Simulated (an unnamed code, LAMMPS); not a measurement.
# Glassy 48SiO2-28Al2O3-12SrO-12ZnO (mol %) (132 atoms) in motion

How do the atoms of glassy 48SiO2-28Al2O3-12SrO-12ZnO (mol %) (132 atoms) move, and what local order do they keep?

Main program and level: unnamed code; Kohn-Sham DFT, PBE, PAW (set soft_2), plane waves.

**1. Set-up**

The cell holds 132 atoms: 19 Si, 22 Al, 5 Sr, 5 Zn and 81 O. Its edges and angles: a = 11.849 Å, b = 11.849 Å, c = 11.849 Å, α = 90.0°, β = 90.0°, γ = 90.0°. 132 atoms (19 Si, 22 Al, 5 Sr, 5 Zn, 81 O) placed at random at 3.01 g/cm³, melted at 4000 K for 10 ps at fixed volume with the Morse and Coulomb pair potential with partial charges (Pedone, Malavasi, Menziani, Cormack and Segre, J. Phys. Chem. B 110, 11780 (2006)). Quenched from 4000 K to 300 K at 10 K/ps and fixed volume, held 10 ps at zero pressure, then minimised at fixed cell.

What the set-up can't give: The quench rate of 10 K/ps is many orders above laboratory rates, so the cell is likely richer in defects and strain than a real sample. The starting topology of bonds comes from the classical model, and needn't be the one that DFT or experiment would give. Sampling is at Γ alone, for a cell whose shortest periodic width is 12 Å.

**2. Making the structure**

A classical potential supplies the starting structure, since it reaches far longer times than DFT.

This step: classical MD, Morse and Coulomb pair potential with partial charges (Pedone, Malavasi, Menziani, Cormack and Segre, J. Phys. Chem. B 110, 11780 (2006)) (LAMMPS 22 Jul 2025 - Update 4).

File in.lmp:

```
# melt-quench of Si19Al22Sr5Zn5O81
units metal
atom_style charge
boundary p p p
region box block 0 12.0722 0 12.0722 0 12.0722
create_box 5 box
mass 1 28.0850   # Si
mass 2 26.9815   # Al
mass 3 87.6200   # Sr
mass 4 65.3800   # Zn
mass 5 15.9990   # O
create_atoms 1 random 19 355848 NULL overlap 1.5 maxtry 2000
create_atoms 2 random 22 355855 NULL overlap 1.5 maxtry 2000
create_atoms 3 random 5 355862 NULL overlap 1.5 maxtry 2000
create_atoms 4 random 5 355869 NULL overlap 1.5 maxtry 2000
create_atoms 5 random 81 355876 NULL overlap 1.5 maxtry 2000
pair_style hybrid/overlay pedone 5.5 coul/long 8.0
pair_coeff * * coul/long
pair_coeff 1 5 pedone 0.340554 2.006700 2.100000 1   # Si-O
pair_coeff 2 5 pedone 0.361581 1.900442 2.164818 0.9   # Al-O
pair_coeff 3 5 pedone 0.019623 1.886000 3.328330 3   # Sr-O
pair_coeff 4 5 pedone 0.001221 3.150679 2.851850 1   # Zn-O
pair_coeff 5 5 pedone 0.042395 1.379316 3.618701 22   # O-O
set type 1 charge 2.4
set type 2 charge 1.8
set type 3 charge 1.2
set type 4 charge 1.2
set type 5 charge -1.2
kspace_style pppm 1.0e-4
neigh_modify delay 0 every 1 check yes
thermo_style custom step time temp pe press density
thermo_modify norm yes
timestep 0.002
thermo 100
# [... 18 lines left out ...]
thermo 1666
fix md all npt temp 300 300 0.2 iso 0 0 2
run 5000 post no
unfix md
thermo 100
min_style cg
minimize 0 1e-3 2000 20000
write_dump all custom glass.dump id type xs ys zs modify sort id
```

Run with:

```
> lmp -in in.lmp -log none -nocite
```

Numbers of over 12 decimals in the logs are rounded to 6 here.

What it wrote:

```text
LAMMPS (22 Jul 2025 - Update 4)
Created orthogonal box = (0 0 0) to (12.0722 12.0722 12.0722)
Created 19 atoms
Created 22 atoms
Created 5 atoms
Created 5 atoms
Created 81 atoms
PPPM initialization ...
  G vector (1/distance) = 0.37290474
  grid = 12 12 12
  estimated relative force accuracy = 8.817258e-05
   Step          Time           Temp          PotEng         Press         Density
         0   0              0             -0.12382043     678265.22      3.0090223
        75   0.15           0             -14.279425     -23625.394      3.0090223
75 steps with 132 atoms
Minimization stats:
  Stopping criterion = energy tolerance
  Energy initial, next-to-last, final =
     -0.12382043362679  -14.2781013898649  -14.2794246950298
  Force two-norm initial, final = 380.52164 2.5046659
  Iterations, force evaluations = 75 94
   Step          Time           Temp          PotEng         Press         Density
[... 12 lines left out ...]
[... 1 line left out ...]
5000 steps with 132 atoms
   Step          Time           Temp          PotEng         Press         Density
[... 12 lines left out ...]
185000 steps with 132 atoms
   Step          Time           Temp          PotEng         Press         Density
[... 3 lines left out ...]
    194922   389.844        309.57069     -14.412001     -8886.4006      3.1519158
    196000   392            270.09386     -14.418383      10673.354      3.1823705
5000 steps with 132 atoms
   Step          Time           Temp          PotEng         Press         Density
    196000   392            270.09386     -14.418388      10669.391      3.1823705
    196017   392.034        270.09386     -14.455377     -2203.8319      3.1823705
17 steps with 132 atoms
Minimization stats:
  Stopping criterion = linesearch alpha is zero
  Energy initial, next-to-last, final =
     -14.4183878806494  -14.4553766622715  -14.4553766622715
  Force two-norm initial, final = 13.718255 0.57341859
  Iterations, force evaluations = 17 65
```

**3. Dynamics at 400 K**

A Nosé–Hoover thermostat steers the temperature while disturbing the dynamics little. The time step is 1.0 fs.

File input.yaml:

```yaml
crystal:
  lattice:
    - [11.8489, 0.0, 0.0]
    - [0.0, 11.8489, 0.0]
    - [0.0, 0.0, 11.8489]
  atoms:
    - { symbol: Si, position: [0.73924, 0.83294, 0.54346] }
    - { symbol: Si, position: [0.79648, 0.53558, 0.31794] }
    - { symbol: Si, position: [0.85986, 0.99041, 0.72159] }
    - { symbol: Si, position: [0.36232, 0.48112, 0.30461] }
    - { symbol: Si, position: [0.52487, 0.03394, 0.7355] }
    - { symbol: Si, position: [0.05477, 0.46966, 0.33728] }
    - { symbol: Si, position: [0.08718, 0.72493, 0.3436] }
    - { symbol: Si, position: [0.03392, 0.4716, 0.97169] }
    - { symbol: Si, position: [0.87452, 0.09855, 0.28082] }
    - { symbol: Si, position: [0.38097, 0.59199, 0.52756] }
    - { symbol: Si, position: [0.02151, 0.68059, 0.81819] }
    - { symbol: Si, position: [0.47662, 0.34101, 0.78184] }
    - { symbol: Si, position: [0.1152, 0.97112, 0.65443] }
    - { symbol: Si, position: [0.44785, 0.04178, 0.47775] }
    - { symbol: Si, position: [0.97329, 0.14971, 0.06425] }
    - { symbol: Si, position: [0.62251, 0.56134, 0.7853] }
    - { symbol: Si, position: [0.55608, 0.75482, 0.22132] }
    - { symbol: Si, position: [0.26421, 0.39701, 0.66694] }
    - { symbol: Si, position: [0.85359, 0.30997, 0.91002] }
    - { symbol: Al, position: [0.85817, 0.25632, 0.64731] }
    - { symbol: Al, position: [0.27139, 0.07412, 0.11552] }
    - { symbol: Al, position: [0.61849, 0.64559, 0.4667] }
    - { symbol: Al, position: [0.41252, 0.79543, 0.91397] }
    - { symbol: Al, position: [0.0343, 0.41779, 0.58919] }
    - { symbol: Al, position: [0.92064, 0.88851, 0.96442] }
    - { symbol: Al, position: [0.28409, 0.25216, 0.44318] }
    - { symbol: Al, position: [0.2877, 0.00754, 0.87223] }
    - { symbol: Al, position: [0.77956, 0.47817, 0.57867] }
    - { symbol: Al, position: [0.15812, 0.25032, 0.23846] }
    - { symbol: Al, position: [0.53452, 0.96935, 0.08942] }
    - { symbol: Al, position: [0.04468, 0.91936, 0.15412] }
    - { symbol: Al, position: [0.17907, 0.58549, 0.15528] }
    [... 94 atom lines left out ...]
    - { symbol: O, position: [0.18205, 0.01438, 0.76621] }
    - { symbol: O, position: [0.94991, 0.21582, 0.94994] }
    - { symbol: O, position: [0.59552, 0.70562, 0.33947] }
    - { symbol: O, position: [0.3581, 0.94464, 0.47444] }
    - { symbol: O, position: [0.61419, 0.08589, 0.04107] }
    - { symbol: O, position: [0.51442, 0.87467, 0.98322] }
kpoints:
  mp_grid: { grid: [1, 1, 1] }
hamiltonian:
  xc: pbe
scf:
  occupations: { method: fixed }
output:
  forces: true
md:
  timestep: 1.0
  n_steps: 110
  ensemble: nvt_nose_hoover
  temperature: 400
  initial_velocities: maxwell_boltzmann
  seed: 3991
```

Run with:

```
> dft run input.yaml --threads 4 --pin off --max-ram 8192MiB --backend cpu --events-out ev --progress --plain --runs-dir out
```

What it wrote:

```text
Warning: md: disabling space-group detection — thermal motion breaks the input geometry's symmetry, so no spatial operation reduces the k-mesh or symmetrises the density; time reversal is kept, so that k and −k are solved as one point where they differ and the mesh holds both, and exact exchange and, on two spinor components, a DFT+U term hold to it where the run has them: [...]
Engine: dft, aarch64-unknown-linux-gnu
Pseudopotentials: kind: paw
Pseudopotential: Si, paw, valence charge 4, recommended cutoff 420 eV (normal), Si.paw
Pseudopotential: Al, paw, valence charge 3, recommended cutoff 420 eV (normal), Al.paw
Pseudopotential: Sr, paw, valence charge 10, recommended cutoff 420 eV (normal), Sr.paw
Pseudopotential: Zn, paw, valence charge 12, recommended cutoff 420 eV (normal), Zn.paw
Pseudopotential: O, paw, valence charge 6, recommended cutoff 420 eV (normal), O.paw
[... 5 lines on functional and potentials left out ...]
Crystal: 132 atoms, lattice volume = 1663.543 Å³
Basis set: ecut = 420 eV, 32531 PW (Γ), exchange–correlation on 160×160×160 points (8 copies of the dense FFT grid, shifted against one another)
Bands: 501, of which v1, the nominal top of the filled ones, is band 369 counted from 1 (368 counted from 0)
Symmetry: 1 space group operations
k-points: 1
[... 11 lines on functional and potentials left out ...]
Initial density: superposition of atomic densities (neutral atoms: chi_scale 0, normalization atom), corrected by the library's trained network
Initial wavefunctions: pseudopotential atomic-orbital guess
Functional: x = pbe(κ = 0.804, μ = 0.219515), c = pbe(β = 0.066725)
SCF iter   1: F=—  HF=-104336.434819 eV  |F-HF|=—  |Δ(HF+E_count)|=         —  Δρ=2.11e-3  dr2=1.22e-1  ethr=1.77e-3  ⟨swp⟩=6.0  Hψ=1840  notcnv=0  defer=128
preconditioner: auto → Resta (q_TF=auto, 2.383 Å⁻¹)  ε∞=3.4  [insulator: Δε(μ)=2.912 eV  Ē_g=15.824 eV  n_scr=388 (ndim 8)  ℏωp=24.6 eV  f_vac=0.089  ε∞_Penn≈3.4]
SCF iter   2: F=—  HF=-104336.427869 eV  |F-HF|=—  |Δ(HF+E_count)|=   6.95e-3  Δρ=1.16e-3  dr2=3.21e-2  ethr=1.65e-5  ⟨swp⟩=3.0  Hψ=778  notcnv=0  defer=130
SCF iter   3: F=—  HF=-104336.428971 eV  |F-HF|=—  |Δ(HF+E_count)|=   1.10e-3  Δρ=5.75e-4  dr2=8.35e-3  ethr=4.35e-6  ⟨swp⟩=3.0  Hψ=737  notcnv=0  defer=113
automatic band count: iteration 3 solves 484 bands in place of 501: the levels show a gap, and the empty bands left out lie too high to hold charge; the band table lists the bands solved (type scf.n_extra_bands for more)
SCF iter   4: F=—  HF=-104336.427953 eV  |F-HF|=—  |Δ(HF+E_count)|=   1.02e-3  Δρ=1.75e-4  dr2=5.84e-4  ethr=1.13e-6  ⟨swp⟩=2.0  Hψ=736  notcnv=0  defer=113
SCF iter   5: F=—  HF=-104336.428070 eV  |F-HF|=—  |Δ(HF+E_count)|=   1.17e-4  Δρ=1.19e-4  dr2=1.76e-4  ethr=7.92e-8  ⟨swp⟩=2.0  Hψ=738  notcnv=0  defer=113
SCF iter   6: F=—  HF=-104336.428046 eV  |F-HF|=—  |Δ(HF+E_count)|=   2.40e-5  Δρ=3.55e-5  dr2=1.83e-5  ethr=2.39e-8  ⟨swp⟩=2.0  Hψ=738  notcnv=0  defer=112
SCF iter   7: F=—  HF=-104336.427943 eV  |F-HF|=—  |Δ(HF+E_count)|=   1.03e-4  Δρ=1.63e-5  dr2=3.88e-6  ethr=2.49e-9  ⟨swp⟩=2.0  Hψ=851  notcnv=0  defer=111
SCF iter   8: F=—  HF=-104336.427945 eV  |F-HF|=—  |Δ(HF+E_count)|=   1.87e-6  Δρ=7.53e-6  dr2=8.85e-7  ethr=5.26e-10  ⟨swp⟩=2.0  Hψ=675  notcnv=0  defer=111
SCF iter   9: F=-104336.427946 eV  HF=-104336.427946 eV  |F-HF|=5.70e-8  |Δ(HF+E_count)|=   6.40e-7  Δρ=2.25e-6  dr2=9.19e-8  ethr=1.36e-11  ⟨swp⟩=3.0  Hψ=1525  notcnv=0
SCF 1 converged in 9 iterations: F = -104336.427946 eV  dr2 = 9.19e-8
  greatest PAW one-centre occupation: 0.991 electrons in one spin orbital (limit 2), on the Zn atom at site 47 (counted from 0), in its partial waves of l = 2
md step     0: t =     0.00 fs  T =   400.0 K  F+E_penalty+E_count = -104336.42794577 eV  E_kin = 6.773224 eV  conserved = -104329.65472182 eV  (9 SCF iters)
[... from here on, the SCF cycles and remarks between the steps are left out ...]
md step     1: t =     1.00 fs  T =   397.3 K  F+E_penalty+E_count = -104336.38156367 eV  E_kin = 6.727582 eV  conserved = -104329.65398235 eV  (8 SCF iters)
md step     2: t =     2.00 fs  T =   392.1 K  F+E_penalty+E_count = -104336.29265143 eV  E_kin = 6.639963 eV  conserved = -104329.65270057 eV  (8 SCF iters)
md step     3: t =     3.00 fs  T =   385.7 K  F+E_penalty+E_count = -104336.18177634 eV  E_kin = 6.530703 eV  conserved = -104329.65112280 eV  (8 SCF iters)
md step     4: t =     4.00 fs  T =   379.4 K  F+E_penalty+E_count = -104336.07392179 eV  E_kin = 6.424466 eV  conserved = -104329.64958825 eV  (9 SCF iters)
md step     5: t =     5.00 fs  T =   374.7 K  F+E_penalty+E_count = -104335.99316062 eV  E_kin = 6.344988 eV  conserved = -104329.64845230 eV  (4 SCF iters)
md step     6: t =     6.00 fs  T =   372.6 K  F+E_penalty+E_count = -104335.95708858 eV  E_kin = 6.309598 eV  conserved = -104329.64799532 eV  (4 SCF iters)
md step     7: t =     7.00 fs  T =   373.5 K  F+E_penalty+E_count = -104335.97254958 eV  E_kin = 6.325034 eV  conserved = -104329.64833060 eV  (3 SCF iters)
md step     8: t =     8.00 fs  T =   377.1 K  F+E_penalty+E_count = -104336.03395897 eV  E_kin = 6.385808 eV  conserved = -104329.64936122 eV  (4 SCF iters)
md step     9: t =     9.00 fs  T =   382.4 K  F+E_penalty+E_count = -104336.12475446 eV  E_kin = 6.475619 eV  conserved = -104329.65081856 eV  (3 SCF iters)
md step    10: t =    10.00 fs  T =   388.1 K  F+E_penalty+E_count = -104336.22144829 eV  E_kin = 6.571303 eV  conserved = -104329.65236551 eV  (8 SCF iters)
md step    11: t =    11.00 fs  T =   392.6 K  F+E_penalty+E_count = -104336.29897657 eV  E_kin = 6.648117 eV  conserved = -104329.65366576 eV  (4 SCF iters)
md step    12: t =    12.00 fs  T =   394.8 K  F+E_penalty+E_count = -104336.33582762 eV  E_kin = 6.684773 eV  conserved = -104329.65447713 eV  (4 SCF iters)
md step    13: t =    13.00 fs  T =   393.7 K  F+E_penalty+E_count = -104336.31778705 eV  E_kin = 6.667144 eV  conserved = -104329.65470255 eV  (3 SCF iters)
md step    14: t =    14.00 fs  T =   389.2 K  F+E_penalty+E_count = -104336.23976311 eV  E_kin = 6.590124 eV  conserved = -104329.65435350 eV  (4 SCF iters)
md step    15: t =    15.00 fs  T =   381.4 K  F+E_penalty+E_count = -104336.10572242 eV  E_kin = 6.457583 eV  conserved = -104329.65353574 eV  (4 SCF iters)
md step    16: t =    16.00 fs  T =   370.9 K  F+E_penalty+E_count = -104335.92711706 eV  E_kin = 6.280824 eV  conserved = -104329.65241700 eV  (3 SCF iters)
md step    17: t =    17.00 fs  T =   358.8 K  F+E_penalty+E_count = -104335.72034880 eV  E_kin = 6.076084 eV  conserved = -104329.65118638 eV  (4 SCF iters)
md step    18: t =    18.00 fs  T =   346.2 K  F+E_penalty+E_count = -104335.50383147 eV  E_kin = 5.861624 eV  conserved = -104329.65002326 eV  (3 SCF iters)
md step    19: t =    19.00 fs  T =   334.0 K  F+E_penalty+E_count = -104335.29516821 eV  E_kin = 5.654932 eV  conserved = -104329.64907109 eV  (3 SCF iters)
md step    20: t =    20.00 fs  T =   323.1 K  F+E_penalty+E_count = -104335.10885725 eV  E_kin = 5.470440 eV  conserved = -104329.64842208 eV  (8 SCF iters)
md step    21: t =    21.00 fs  T =   314.1 K  F+E_penalty+E_count = -104334.95480966 eV  E_kin = 5.318054 eV  conserved = -104329.64810500 eV  (4 SCF iters)
md step    22: t =    22.00 fs  T =   307.2 K  F+E_penalty+E_count = -104334.83779559 eV  E_kin = 5.202588 eV  conserved = -104329.64809518 eV  (4 SCF iters)
md step    23: t =    23.00 fs  T =   302.6 K  F+E_penalty+E_count = -104334.75777114 eV  E_kin = 5.124084 eV  conserved = -104329.64832749 eV  (4 SCF iters)
[...]
md step   103: t =   103.00 fs  T =   405.3 K  F+E_penalty+E_count = -104335.68917534 eV  E_kin = 6.862857 eV  conserved = -104329.65037618 eV  (4 SCF iters)
md step   104: t =   104.00 fs  T =   403.2 K  F+E_penalty+E_count = -104335.64132658 eV  E_kin = 6.827613 eV  conserved = -104329.64986246 eV  (4 SCF iters)
md step   105: t =   105.00 fs  T =   401.0 K  F+E_penalty+E_count = -104335.59197251 eV  E_kin = 6.790597 eV  conserved = -104329.64935269 eV  (4 SCF iters)
md step   106: t =   106.00 fs  T =   399.2 K  F+E_penalty+E_count = -104335.54860277 eV  E_kin = 6.759213 eV  conserved = -104329.64894260 eV  (3 SCF iters)
md step   107: t =   107.00 fs  T =   398.0 K  F+E_penalty+E_count = -104335.51706718 eV  E_kin = 6.739240 eV  conserved = -104329.64872787 eV  (3 SCF iters)
md step   108: t =   108.00 fs  T =   397.6 K  F+E_penalty+E_count = -104335.50014013 eV  E_kin = 6.733418 eV  conserved = -104329.64876697 eV  (3 SCF iters)
md step   109: t =   109.00 fs  T =   398.1 K  F+E_penalty+E_count = -104335.49665367 eV  E_kin = 6.740614 eV  conserved = -104329.64905097 eV  (4 SCF iters)
md step   110: t =   110.00 fs  T =   399.0 K  F+E_penalty+E_count = -104335.50161953 eV  E_kin = 6.755932 eV  conserved = -104329.64950170 eV  (8 SCF iters)
SCF converged after 8 iterations
Free energy (F): -104335.501620 eV
Harris-Foulkes:  -104335.501620 eV  (|F-HF|=1.61e-8)
Internal energy: -104335.501620 eV  (E = F + TS)
E sigma→0 (E₀):  -104335.501620 eV
Fermi energy:    4.816390 eV
--- Per-component energies (eV) ---
  E_band       = -2125.395405
  E_kinetic    = 17715.989259
  E_local      = -51761.257046  (includes V_loc(G=0)·N_el)
  E_nonlocal   = 8675.787415
  E_hartree    = 19441.182803
  E_xc         = -9523.770889
  E_vxc        = -10316.585181  (∫ρ·V_xc dr)
  E_paw        = -55529.068013  (= ΣΔE_a)
  E_vpaw       = -5321.905982  (= ΣTr[D̂ρ^β])
  E_aug_tail   = 0.202735  (compensation charges beyond the density's cutoff)
  E_ewald      = -33354.567883
  E_smearing   = -0.000000  (= −TS)
  E_closure    = 0.000000  (closes the sum)
  Σ components = -104335.501620   (vs F -104335.501620, Δ=0.00e0)
--- Forces (eV/Å), atoms counted from 1 ---
  atom   1  Si     0.03199232    -0.03215041     1.18298444
  atom   2  Si    -0.88467101     1.57626633     1.66069237
  atom   3  Si    -2.66942289     0.96184869    -0.53152578
  atom   4  Si    -0.79087150     0.39147579     0.78335439
  atom   5  Si    -3.49830559    -0.77453668    -2.06046367
  atom   6  Si     0.14277202     1.05573676    -0.25893089
  atom   7  Si    -0.60532211     0.18509607    -0.52678533
  atom   8  Si     1.27789251    -1.88620156     0.68212522
  atom   9  Si     2.71198407    -1.07368788     0.98837017
  atom  10  Si    -1.34987391     1.53144405    -1.54089597
  atom  11  Si     1.31642284     0.26476178     1.09728148
  atom  12  Si    -0.84136913     0.34576658    -1.55393470
  atom  13  Si    -0.41194978     0.78124987    -0.00356974
  atom  14  Si     0.59951931     1.09482035     0.01167101
[...]
atom 131  O     -0.57351173    -0.35622198     1.15107070
  atom 132  O     -0.05388302     0.14475638     0.16216677
  max |Σ_I F_I| component: 1.29e-4 eV/Å
--- MD trajectory: 110 steps, t = 0.0 → 110.0 fs ---
  final state: T = 399.0 K   F+E_penalty+E_count = -104335.50161953 eV   E_kin = 6.755932 eV
  conserved energy: peak-to-peak 6.727e-3 eV (5.096e-5 eV/atom) over 110.0 fs
```

Wall time 25 min (4 threads of Arm Neoverse V1, shared host); peak memory 2.4 GiB.

Reading the cycles: dr2 is the Hartree energy of the density residual (eV), the measure of convergence; HF is the Harris–Foulkes estimate of the energy, which meets the free energy F at convergence.

The program notes that it switched symmetry off.

Rows from the run:

| time (fs) | T (K) | potential (meV/atom) | conserved (meV/atom) |
| --- | --- | --- | --- |
| 0.0 | 400 | 0.0 | 0.00 |
| 7.0 | 374 | 3.4 | 0.05 |
| 15.0 | 381 | 2.4 | 0.01 |
| 22.0 | 307 | 12.0 | 0.05 |
| 29.0 | 303 | 12.8 | 0.03 |
| 37.0 | 302 | 13.2 | 0.03 |
| 44.0 | 303 | 13.3 | 0.04 |
| 51.0 | 331 | 10.2 | 0.03 |
| 59.0 | 374 | 5.3 | 0.03 |
| 66.0 | 393 | 3.6 | 0.03 |
| 73.0 | 381 | 5.9 | 0.03 |
| 81.0 | 360 | 9.3 | 0.04 |
| 88.0 | 358 | 10.2 | 0.04 |
| 95.0 | 384 | 7.5 | 0.04 |
| 103.0 | 405 | 5.6 | 0.03 |
| 110.0 | 399 | 7.0 | 0.04 |

Mean square displacement from the first frame to the last: Si 0.037 Å², Al 0.028 Å², Sr 0.063 Å², Zn 0.085 Å², O 0.063 Å².

Mean square displacement against time lag:

| time lag (fs) | Al (Å²) | O (Å²) | Si (Å²) | Sr (Å²) | Zn (Å²) |
| --- | --- | --- | --- | --- | --- |
| 1.0 | 3.0e-5 | 5.5e-5 | 3.5e-5 | 9.1e-6 | 1.5e-5 |
| 5.0 | 7.4e-4 | 0.00135 | 8.5e-4 | 2.3e-4 | 3.8e-4 |
| 7.0 | 0.00141 | 0.00257 | 0.00162 | 4.4e-4 | 7.4e-4 |
| 12.0 | 0.00387 | 0.00687 | 0.00431 | 0.00130 | 0.00213 |
| 16.0 | 0.00635 | 0.0110 | 0.00686 | 0.00228 | 0.00373 |
| 21.0 | 0.00967 | 0.0162 | 0.0100 | 0.00388 | 0.00627 |
| 23.0 | 0.0110 | 0.0182 | 0.0112 | 0.00462 | 0.00745 |
| 28.0 | 0.0140 | 0.0228 | 0.0137 | 0.00672 | 0.0107 |
| 32.0 | 0.0161 | 0.0262 | 0.0154 | 0.00864 | 0.0137 |
| 34.0 | 0.0171 | 0.0277 | 0.0162 | 0.00967 | 0.0152 |
| 39.0 | 0.0191 | 0.0315 | 0.0178 | 0.0124 | 0.0194 |
| 43.0 | 0.0204 | 0.0342 | 0.0188 | 0.0148 | 0.0228 |
| 48.0 | 0.0219 | 0.0373 | 0.0200 | 0.0180 | 0.0273 |
| 50.0 | 0.0224 | 0.0384 | 0.0204 | 0.0193 | 0.0291 |
| 55.0 | 0.0237 | 0.0408 | 0.0216 | 0.0228 | 0.0337 |

Over the second half of 110 fs the temperature averages 380 K with swings of 17 K r.m.s. The conserved energy stays within 0.051 meV/atom, peak to peak. From first frame to last Zn has the largest mean square displacement, 0.085 Å² at the end; the farthest move is 0.46 Å. The run spans 0.11 ps, too short for its means to be equilibrium values.

[end of part 1 of 2]

[Logs are printed without paths, hosts, clocks, repeated set-up lines and the standing remarks that a program may print on its own settings, such as how far it seeks lower states.]

[Hosts, paths, dates, database ids (printed as entryN), source tags and the programs' standing remarks are cut or masked in the printed files.]
